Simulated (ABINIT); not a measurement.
# NaF (Villiaumite): a self-consistent loop beyond G0W0, cycle by cycle, part 2 of 3

How far does self-consistency move the gap of NaF (Villiaumite)?

ABINIT 10.8.3; PBEsol and many-body steps on it, plane waves. Known limits of the many-body steps: not at the basis limit; coarse k mesh.

So far. Step 7 (evGW0, cycle 3): Against the cycle before, the gap moves by −0.004 eV.

**8. Screening, 4×4×4 mesh, 38 bands, screening to 130.6 eV**

This step: RPA screening on PBEsol, plane waves, norm-conserving pseudopotentials.

Contents of run.abi:

```
acell 3*1.0 Angstrom
rprim 
  -0.000000000000 2.320000000000 2.320000000000
  2.320000000000 -0.000000000000 2.320000000000
  2.320000000000 2.320000000000 -0.000000000000
ntypat 2
znucl 11 9
natom 2
typat 1 2
xred 
  0.000000000000 0.000000000000 0.000000000000
  0.500000000000 0.500000000000 0.500000000000
pp_dirpath "pseudos"
pseudos "Na.upf, F.upf"
ecut 38
ngkpt 4 4 4
nshiftk 1
shiftk 0 0 0
kptopt 1
chksymbreak 0
istwfk *1
occopt 1
irdwfk 1
optdriver 3
nband 38
ecuteps 4.8
inclvkb 2
awtr 1
symchi 1
gwcalctyp 10
mbpt_sciss 5.384 eV
nqptdm 1
qptdm 
  0 0 0
indata_prefix "in"
outdata_prefix "out"
tmpdata_prefix "tmp"
```

Started as:

```sh
OMP_NUM_THREADS=1 mpirun -n 4 abinit run.abi > log
```

Log:

```text
.Version 10.8.3 of ABINIT. v10.8.2 released Aug 2026.

 Symmetries : space group Fm -3 m (#225); Bravais cF (face-center cubic)
[... echo of the input left out ...]
== DATASET  1 ==================================================================
-   mpi_nproc: 4, omp_nthreads: 1 (-1 if OMP is not activated)

--- !DatasetInfo
iteration_state: {dtset: 1, }
dimensions: {natom: 2, nkpt: 8, mband: 38, nsppol: 1, nspinor: 1, nspden: 1, mpw: 1917, }
cutoff_energies: {ecut:  38.0, pawecutdg:  -1.0, }
electrons: {nelect:   1.60000000E+01, charge:   0.00000000E+00, occopt:   1.00000000E+00, tsmear:   1.00000000E-02, }

 SCREENING: Calculation of the susceptibility and dielectric matrices

 Based on a program developped by R.W. Godby, V. Olevano, G. Onida, and L. Reining.
 Incorporated in ABINIT by V. Olevano, G.-M. Rignanese, and M. Torrent.
.Using double precision arithmetic ; gwpc =  8

[... cell and pseudopotentials left out ...]
--------------------------------------------------------------------------------

 ==== K-mesh for the wavefunctions ====
 Number of points in the irreducible wedge :     8
[... list of points left out ...]
 Together with 48 symmetry operations and time-reversal symmetry
 yields    64 points in the full Brillouin Zone.

 ==== Q-mesh for the screening function ====
 Number of points in the irreducible wedge :     8
[... list of points left out ...]
 Together with 48 symmetry operations and time-reversal symmetry
 yields    64 points in the full Brillouin Zone.

 setmesh: FFT mesh size selected  =    24x   24x   24
          total number of points  =        13824

 vcoul_init : cutoff-mode = AUXILIARY_FUNCTION
 q-points for optical limit:   1
     1)      0.000010    0.000020    0.000030

 Dielectric matrix will be calculated only for some
 selected q points provided by the user through the input variables
 nqptdm and qptdm

- screening: taking advantage of time-reversal symmetry
- Maximum band index for partially occupied states nbvw = 8
- Remaining bands to be divided among processors   nbcw = 30
- Number of bands treated by each node ~7

 rdqps: reading QP wavefunctions of the previous step
        looking for file in_QPS
 file not found, 1st iteration initialized with KS eigenelements

 screening : performing a first self-consistency
 update of the energies in W by a scissor operator
 applying a scissor operator of [eV] :   5.384

 Number of electrons calculated from density =   16.0000; Expected =   16.0000
 average of density, n =  0.094936
 r_s =    1.3599
 omega_plasma =   29.7215 [eV]

 calculating chi0 at frequencies [eV] :
  1    0.000000E+00    0.000000E+00
  2    0.000000E+00    2.972147E+01

--------------------------------------------------------------------------------
  q-point number  1        q = ( 0.000000, 0.000000, 0.000000) [r.l.u.]
--------------------------------------------------------------------------------
[... chi0 elements left out ...]
 For q-point:  0.000010 0.000020 0.000030
  dielectric constant =   1.6056
  dielectric constant without local fields =   1.6596

  Average fulfillment of the sum rule on Im[epsilon] for q-point    1 :     39.40  [%]
[... wings left out ...]
== END DATASET(S) ==============================================================
================================================================================

 -outvars: echo values of variables after computation  --------
           etotal      0.0000000000E+00
            nband          38
             nkpt           8
          spgroup         225
 [... the other variables as echoed above ...]

 Calculation completed.
```

The job ended after 2.1 s (4 MPI ranks of Arm Neoverse V2, shared host; peak memory 0.1 GiB).

Numbers from this step:

- ε∞ with local fields, on this mesh, along the program's q direction: 1.606
- the same without local fields: 1.660
- plasma frequency: 29.72 eV
- plane waves in the screening matrix: 65

This screening uses the functional's bands under a rigid shift, the mean opening of the cycle before.

**9. Screening, 4×4×4 mesh, 38 bands, screening to 130.6 eV**

This step: RPA screening on PBEsol from quasiparticle energies, plane waves, norm-conserving pseudopotentials.

Changes to run.abi since step 8:

```diff
@@ -29,7 +29,13 @@
 symchi 1
+irdqps 1
 gwcalctyp 10
-mbpt_sciss 5.384 eV
-nqptdm 1
+nqptdm 7
 qptdm 
-  0 0 0
+  0.2500000000 0.0000000000 0.0000000000
+  0.5000000000 0.0000000000 0.0000000000
+  0.2500000000 0.2500000000 0.0000000000
+  0.5000000000 0.2500000000 0.0000000000
+  -0.2500000000 0.2500000000 0.0000000000
+  0.5000000000 0.5000000000 0.0000000000
+  -0.2500000000 0.5000000000 0.2500000000
 indata_prefix "in"
```

Contents of mrgscr.stdin:

```
2
merged
q0_SCR
out_SCR
1
```

Started as:

```sh
OMP_NUM_THREADS=1 mpirun -n 4 abinit run.abi > log; mrgscr < mrgscr.stdin
```

Log:

```text
.Version 10.8.3 of ABINIT. v10.8.2 released Aug 2026.

 Symmetries : space group Fm -3 m (#225); Bravais cF (face-center cubic)
[... echo of the input left out ...]
== DATASET  1 ==================================================================
-   mpi_nproc: 4, omp_nthreads: 1 (-1 if OMP is not activated)

--- !DatasetInfo
iteration_state: {dtset: 1, }
dimensions: {natom: 2, nkpt: 8, mband: 38, nsppol: 1, nspinor: 1, nspden: 1, mpw: 1917, }
cutoff_energies: {ecut:  38.0, pawecutdg:  -1.0, }
[...]
q-point number  1        q = ( 0.250000, 0.000000, 0.000000) [r.l.u.]
--------------------------------------------------------------------------------
[... chi0 elements left out ...]
  Average fulfillment of the sum rule on Im[epsilon] for q-point    2 :     60.02  [%]

--------------------------------------------------------------------------------
  q-point number  2        q = ( 0.500000, 0.000000, 0.000000) [r.l.u.]
--------------------------------------------------------------------------------
[... chi0 elements left out ...]
  Average fulfillment of the sum rule on Im[epsilon] for q-point    3 :     52.10  [%]

 [... 5 further q-points ...]
```

The job ended after 4 s (4 MPI ranks; peak memory 0.38 GiB; 16 s of CPU time).

Numbers from this step:

```
plasma frequency                    : 29.72 eV
plane waves in the screening matrix : 65
```

This screening reads the quasiparticle levels of the cycle before.

**10. evGW, cycle 1**

This step: evGW on PBEsol, plane waves, norm-conserving pseudopotentials.

Changes to run.abi since step 9:

```diff
@@ -23,12 +23,10 @@
 irdwfk 1
-optdriver 3
+optdriver 4
 nband 38
-ecuteps 4.8
-inclvkb 2
-awtr 1
-symchi 1
-irdqps 1
 gwcalctyp 10
-nqptdm 7
-qptdm 
+ecutsigx 38
+symsigma 1
+nkptgw 8
+kptgw 
+  0.0000000000 0.0000000000 0.0000000000
   0.2500000000 0.0000000000 0.0000000000
@@ -40,2 +38,15 @@
   -0.2500000000 0.5000000000 0.2500000000
+bdgw 
+  1 15
+  1 15
+  1 15
+  1 15
+  1 15
+  1 15
+  1 15
+  1 15
+ecuteps 4.8
+irdscr 1
+ppmodel 1
+irdqps 1
 indata_prefix "in"
```

Started as:

```sh
OMP_NUM_THREADS=1 mpirun -n 4 abinit run.abi > log
```

Log:

```text
.Version 10.8.3 of ABINIT. v10.8.2 released Aug 2026.

 Symmetries : space group Fm -3 m (#225); Bravais cF (face-center cubic)
[... echo of the input left out ...]
== DATASET  1 ==================================================================
-   mpi_nproc: 4, omp_nthreads: 1 (-1 if OMP is not activated)

--- !DatasetInfo
iteration_state: {dtset: 1, }
dimensions: {natom: 2, nkpt: 8, mband: 38, nsppol: 1, nspinor: 1, nspden: 1, mpw: 1917, }
cutoff_energies: {ecut:  38.0, pawecutdg:  -1.0, }
[...]
.  kptgw no:  3; Maximum DeltaE = (  -2.727   0.196) for band index:  1
[...]
.  kptgw no:  7; Maximum DeltaE = (  -2.139  -0.037) for band index:  5
.  kptgw no:  8; Maximum DeltaE = (  -3.460  -0.305) for band index:  1

== END DATASET(S) ==============================================================
================================================================================

 -outvars: echo values of variables after computation  --------
           etotal      0.0000000000E+00
            nband          38
             nkpt           8
          spgroup         225
 [... the other variables as echoed above ...]

 Calculation completed.
```

Elapsed: 13 s, on 4 MPI ranks; peak memory 0.78 GiB.

This step gave:

```yaml
quasiparticle_gap_on_the_mesh: 12.15 eV
gap_of_the_density_functional_on_the_mesh: 6.181 eV
k_of_the_valence_top: 0, 0, 0
k_of_the_conduction_bottom: 0, 0, 0
least_direct_quasiparticle_gap_on_the_computed_points: 12.15 eV
```

Against G0W0 in ABINIT (4×4×4 mesh, 38 bands, screening to 130.6 eV, Godby-Needs plasmon pole), the gap moves by +1.680 eV.

**11. Screening, 4×4×4 mesh, 38 bands, screening to 130.6 eV**

This step: RPA screening on PBEsol, plane waves, norm-conserving pseudopotentials.

Contents of run.abi:

```
acell 3*1.0 Angstrom
rprim 
  -0.000000000000 2.320000000000 2.320000000000
  2.320000000000 -0.000000000000 2.320000000000
  2.320000000000 2.320000000000 -0.000000000000
ntypat 2
znucl 11 9
natom 2
typat 1 2
xred 
  0.000000000000 0.000000000000 0.000000000000
  0.500000000000 0.500000000000 0.500000000000
pp_dirpath "pseudos"
pseudos "Na.upf, F.upf"
ecut 38
ngkpt 4 4 4
nshiftk 1
shiftk 0 0 0
kptopt 1
chksymbreak 0
istwfk *1
occopt 1
irdwfk 1
optdriver 3
nband 38
ecuteps 4.8
inclvkb 2
awtr 1
symchi 1
gwcalctyp 10
mbpt_sciss 6.451 eV
nqptdm 1
qptdm 
  0 0 0
indata_prefix "in"
outdata_prefix "out"
tmpdata_prefix "tmp"
```

Log:

```text
.Version 10.8.3 of ABINIT. v10.8.2 released Aug 2026.

 Symmetries : space group Fm -3 m (#225); Bravais cF (face-center cubic)
[... echo of the input left out ...]
== DATASET  1 ==================================================================
-   mpi_nproc: 4, omp_nthreads: 1 (-1 if OMP is not activated)

--- !DatasetInfo
iteration_state: {dtset: 1, }
dimensions: {natom: 2, nkpt: 8, mband: 38, nsppol: 1, nspinor: 1, nspden: 1, mpw: 1917, }
cutoff_energies: {ecut:  38.0, pawecutdg:  -1.0, }
[...]
[... chi0 elements left out ...]
 For q-point:  0.000010 0.000020 0.000030
  dielectric constant =   1.5781
  dielectric constant without local fields =   1.6286

  Average fulfillment of the sum rule on Im[epsilon] for q-point    1 :     40.25  [%]
[... wings left out ...]
== END DATASET(S) ==============================================================
================================================================================

 -outvars: echo values of variables after computation  --------
           etotal      0.0000000000E+00
            nband          38
             nkpt           8
          spgroup         225
 [... the other variables as echoed above ...]

 Calculation completed.
```

Elapsed: 2.1 s, on 4 MPI ranks; peak memory 0.1 GiB.

Numbers from this step:

* ε∞ with local fields, on this mesh, along the program's q direction: 1.578
* the same without local fields: 1.629
* plasma frequency: 29.72 eV
* plane waves in the screening matrix: 65

This screening uses the functional's bands under a rigid shift, the mean opening of the cycle before.

**12. Screening, 4×4×4 mesh, 38 bands, screening to 130.6 eV**

This step: RPA screening on PBEsol from quasiparticle energies, plane waves, norm-conserving pseudopotentials.

Changes to run.abi since step 11:

```diff
@@ -29,7 +29,13 @@
 symchi 1
+irdqps 1
 gwcalctyp 10
-mbpt_sciss 6.451 eV
-nqptdm 1
+nqptdm 7
 qptdm 
-  0 0 0
+  0.2500000000 0.0000000000 0.0000000000
+  0.5000000000 0.0000000000 0.0000000000
+  0.2500000000 0.2500000000 0.0000000000
+  0.5000000000 0.2500000000 0.0000000000
+  -0.2500000000 0.2500000000 0.0000000000
+  0.5000000000 0.5000000000 0.0000000000
+  -0.2500000000 0.5000000000 0.2500000000
 indata_prefix "in"
```

mrgscr.stdin is that of step 9.

Started as:

```sh
OMP_NUM_THREADS=1 mpirun -n 4 abinit run.abi > log; mrgscr < mrgscr.stdin
```

Log:

```text
.Version 10.8.3 of ABINIT. v10.8.2 released Aug 2026.

 Symmetries : space group Fm -3 m (#225); Bravais cF (face-center cubic)
[... echo of the input left out ...]
== DATASET  1 ==================================================================
-   mpi_nproc: 4, omp_nthreads: 1 (-1 if OMP is not activated)

--- !DatasetInfo
iteration_state: {dtset: 1, }
dimensions: {natom: 2, nkpt: 8, mband: 38, nsppol: 1, nspinor: 1, nspden: 1, mpw: 1917, }
cutoff_energies: {ecut:  38.0, pawecutdg:  -1.0, }
[...]
q-point number  1        q = ( 0.250000, 0.000000, 0.000000) [r.l.u.]
--------------------------------------------------------------------------------
[... chi0 elements left out ...]
  Average fulfillment of the sum rule on Im[epsilon] for q-point    2 :     61.74  [%]

--------------------------------------------------------------------------------
  q-point number  2        q = ( 0.500000, 0.000000, 0.000000) [r.l.u.]
--------------------------------------------------------------------------------
[... chi0 elements left out ...]
  Average fulfillment of the sum rule on Im[epsilon] for q-point    3 :     53.48  [%]

 [... 5 further q-points ...]
```

It took 3.9 s on 4 MPI ranks; peak memory 0.38 GiB; 15 s of CPU time.

Numbers from this step:

```
plasma frequency                    : 29.72 eV
plane waves in the screening matrix : 65
```

This screening reads the quasiparticle levels of the cycle before.

**13. evGW, cycle 2**

This step: evGW on PBEsol, plane waves, norm-conserving pseudopotentials.

Changes to run.abi since step 12:

```diff
@@ -23,12 +23,10 @@
 irdwfk 1
-optdriver 3
+optdriver 4
 nband 38
-ecuteps 4.8
-inclvkb 2
-awtr 1
-symchi 1
-irdqps 1
 gwcalctyp 10
-nqptdm 7
-qptdm 
+ecutsigx 38
+symsigma 1
+nkptgw 8
+kptgw 
+  0.0000000000 0.0000000000 0.0000000000
   0.2500000000 0.0000000000 0.0000000000
@@ -40,2 +38,15 @@
   -0.2500000000 0.5000000000 0.2500000000
+bdgw 
+  1 15
+  1 15
+  1 15
+  1 15
+  1 15
+  1 15
+  1 15
+  1 15
+ecuteps 4.8
+irdscr 1
+ppmodel 1
+irdqps 1
 indata_prefix "in"
```

Started as:

```sh
OMP_NUM_THREADS=1 mpirun -n 4 abinit run.abi > log
```

Log:

```text
.Version 10.8.3 of ABINIT. v10.8.2 released Aug 2026.

 Symmetries : space group Fm -3 m (#225); Bravais cF (face-center cubic)
[... echo of the input left out ...]
== DATASET  1 ==================================================================
-   mpi_nproc: 4, omp_nthreads: 1 (-1 if OMP is not activated)

--- !DatasetInfo
iteration_state: {dtset: 1, }
dimensions: {natom: 2, nkpt: 8, mband: 38, nsppol: 1, nspinor: 1, nspden: 1, mpw: 1917, }
cutoff_energies: {ecut:  38.0, pawecutdg:  -1.0, }
[...]
.  kptgw no:  3; Maximum DeltaE = ( -26.514   4.353) for band index:  1
[...]
.  kptgw no:  7; Maximum DeltaE = (  -3.719  -0.498) for band index:  1
.  kptgw no:  8; Maximum DeltaE = (   0.787  -0.140) for band index:  1

== END DATASET(S) ==============================================================
================================================================================

 -outvars: echo values of variables after computation  --------
           etotal      0.0000000000E+00
            nband          38
             nkpt           8
          spgroup         225
 [... the other variables as echoed above ...]

 Calculation completed.
```

It took 13 s on 4 MPI ranks; peak memory 0.78 GiB.

This step gave:

| Item | Value |
| --- | --- |
| quasiparticle gap on the mesh | 12.29 eV |
| gap of the density functional on the mesh | 6.181 eV |
| k of the valence top | 0, 0, 0 |
| k of the conduction bottom | 0, 0, 0 |
| least direct quasiparticle gap on the computed points | 12.29 eV |

Against the cycle before, the gap moves by +0.143 eV.

**14. Screening, 4×4×4 mesh, 38 bands, screening to 130.6 eV**

This step: RPA screening on PBEsol, plane waves, norm-conserving pseudopotentials.

Contents of run.abi:

```
acell 3*1.0 Angstrom
rprim 
  -0.000000000000 2.320000000000 2.320000000000
  2.320000000000 -0.000000000000 2.320000000000
  2.320000000000 2.320000000000 -0.000000000000
ntypat 2
znucl 11 9
natom 2
typat 1 2
xred 
  0.000000000000 0.000000000000 0.000000000000
  0.500000000000 0.500000000000 0.500000000000
pp_dirpath "pseudos"
pseudos "Na.upf, F.upf"
ecut 38
ngkpt 4 4 4
nshiftk 1
shiftk 0 0 0
kptopt 1
chksymbreak 0
istwfk *1
occopt 1
irdwfk 1
optdriver 3
nband 38
ecuteps 4.8
inclvkb 2
awtr 1
symchi 1
gwcalctyp 10
mbpt_sciss 6.600 eV
nqptdm 1
qptdm 
  0 0 0
indata_prefix "in"
outdata_prefix "out"
tmpdata_prefix "tmp"
```

Log:

```text
.Version 10.8.3 of ABINIT. v10.8.2 released Aug 2026.

 Symmetries : space group Fm -3 m (#225); Bravais cF (face-center cubic)
[... echo of the input left out ...]
== DATASET  1 ==================================================================
-   mpi_nproc: 4, omp_nthreads: 1 (-1 if OMP is not activated)

--- !DatasetInfo
iteration_state: {dtset: 1, }
dimensions: {natom: 2, nkpt: 8, mband: 38, nsppol: 1, nspinor: 1, nspden: 1, mpw: 1917, }
cutoff_energies: {ecut:  38.0, pawecutdg:  -1.0, }
[...]
[... chi0 elements left out ...]
 For q-point:  0.000010 0.000020 0.000030
  dielectric constant =   1.5745
  dielectric constant without local fields =   1.6245

  Average fulfillment of the sum rule on Im[epsilon] for q-point    1 :     40.37  [%]
[... wings left out ...]
== END DATASET(S) ==============================================================
================================================================================

 -outvars: echo values of variables after computation  --------
           etotal      0.0000000000E+00
            nband          38
             nkpt           8
          spgroup         225
 [... the other variables as echoed above ...]

 Calculation completed.
```

It took 2.1 s on 4 MPI ranks; peak memory 0.1 GiB.

This step gave:

```
ε∞ with local fields, on this mesh, along the program's q direction : 1.575
the same without local fields                                       : 1.625
plasma frequency                                                    : 29.72 eV
plane waves in the screening matrix                                 : 65
```

This screening uses the functional's bands under a rigid shift, the mean opening of the cycle before.

**15. Screening, 4×4×4 mesh, 38 bands, screening to 130.6 eV**

This step: RPA screening on PBEsol from quasiparticle energies, plane waves, norm-conserving pseudopotentials.

Changes to run.abi since step 14:

```diff
@@ -29,7 +29,13 @@
 symchi 1
+irdqps 1
 gwcalctyp 10
-mbpt_sciss 6.600 eV
-nqptdm 1
+nqptdm 7
 qptdm 
-  0 0 0
+  0.2500000000 0.0000000000 0.0000000000
+  0.5000000000 0.0000000000 0.0000000000
+  0.2500000000 0.2500000000 0.0000000000
+  0.5000000000 0.2500000000 0.0000000000
+  -0.2500000000 0.2500000000 0.0000000000
+  0.5000000000 0.5000000000 0.0000000000
+  -0.2500000000 0.5000000000 0.2500000000
 indata_prefix "in"
```

mrgscr.stdin is that of step 12.

Started as:

```sh
OMP_NUM_THREADS=1 mpirun -n 4 abinit run.abi > log; mrgscr < mrgscr.stdin
```

Log:

```text
.Version 10.8.3 of ABINIT. v10.8.2 released Aug 2026.

 Symmetries : space group Fm -3 m (#225); Bravais cF (face-center cubic)
[... echo of the input left out ...]
== DATASET  1 ==================================================================
-   mpi_nproc: 4, omp_nthreads: 1 (-1 if OMP is not activated)

--- !DatasetInfo
iteration_state: {dtset: 1, }
dimensions: {natom: 2, nkpt: 8, mband: 38, nsppol: 1, nspinor: 1, nspden: 1, mpw: 1917, }
cutoff_energies: {ecut:  38.0, pawecutdg:  -1.0, }
[...]
q-point number  1        q = ( 0.250000, 0.000000, 0.000000) [r.l.u.]
--------------------------------------------------------------------------------
[... chi0 elements left out ...]
  Average fulfillment of the sum rule on Im[epsilon] for q-point    2 :     61.90  [%]

--------------------------------------------------------------------------------
  q-point number  2        q = ( 0.500000, 0.000000, 0.000000) [r.l.u.]
--------------------------------------------------------------------------------
[... chi0 elements left out ...]
  Average fulfillment of the sum rule on Im[epsilon] for q-point    3 :     53.58  [%]

 [... 5 further q-points ...]
```

Wall time 4 s (4 MPI ranks); peak memory 0.38 GiB; 16 s of CPU time.

This step gave:

```yaml
plasma_frequency: 29.72 eV
plane_waves_in_the_screening_matrix: 65
```

This screening reads the quasiparticle levels of the cycle before.

(Part 2 of 3 ends here.)

[Paths, hosts, dates, memory and timing lines, banners, echoed tables and standing remarks are left out of the program output.]

[Logs are printed without paths, hosts, clocks, repeated set-up lines and the standing remarks that a program may print on its own settings, such as how far it seeks lower states.]

[Runs of the session that timed out or met a known fault of the program may be left out.]

[Hosts, paths, dates, database ids (printed as entryN), source tags and the programs' standing remarks are cut or masked in the printed files.]

[G0W0 gaps are taken among the corrected bands and points alone; a level outside them can change the order at an edge.]

[Where the unnamed code stands beside ABINIT at settings called matched, ABINIT's density can come from a denser mesh and the files from another edition; pairs whose starting gaps differed by over 0.03 eV were left out, so agreement reads better than it is.]
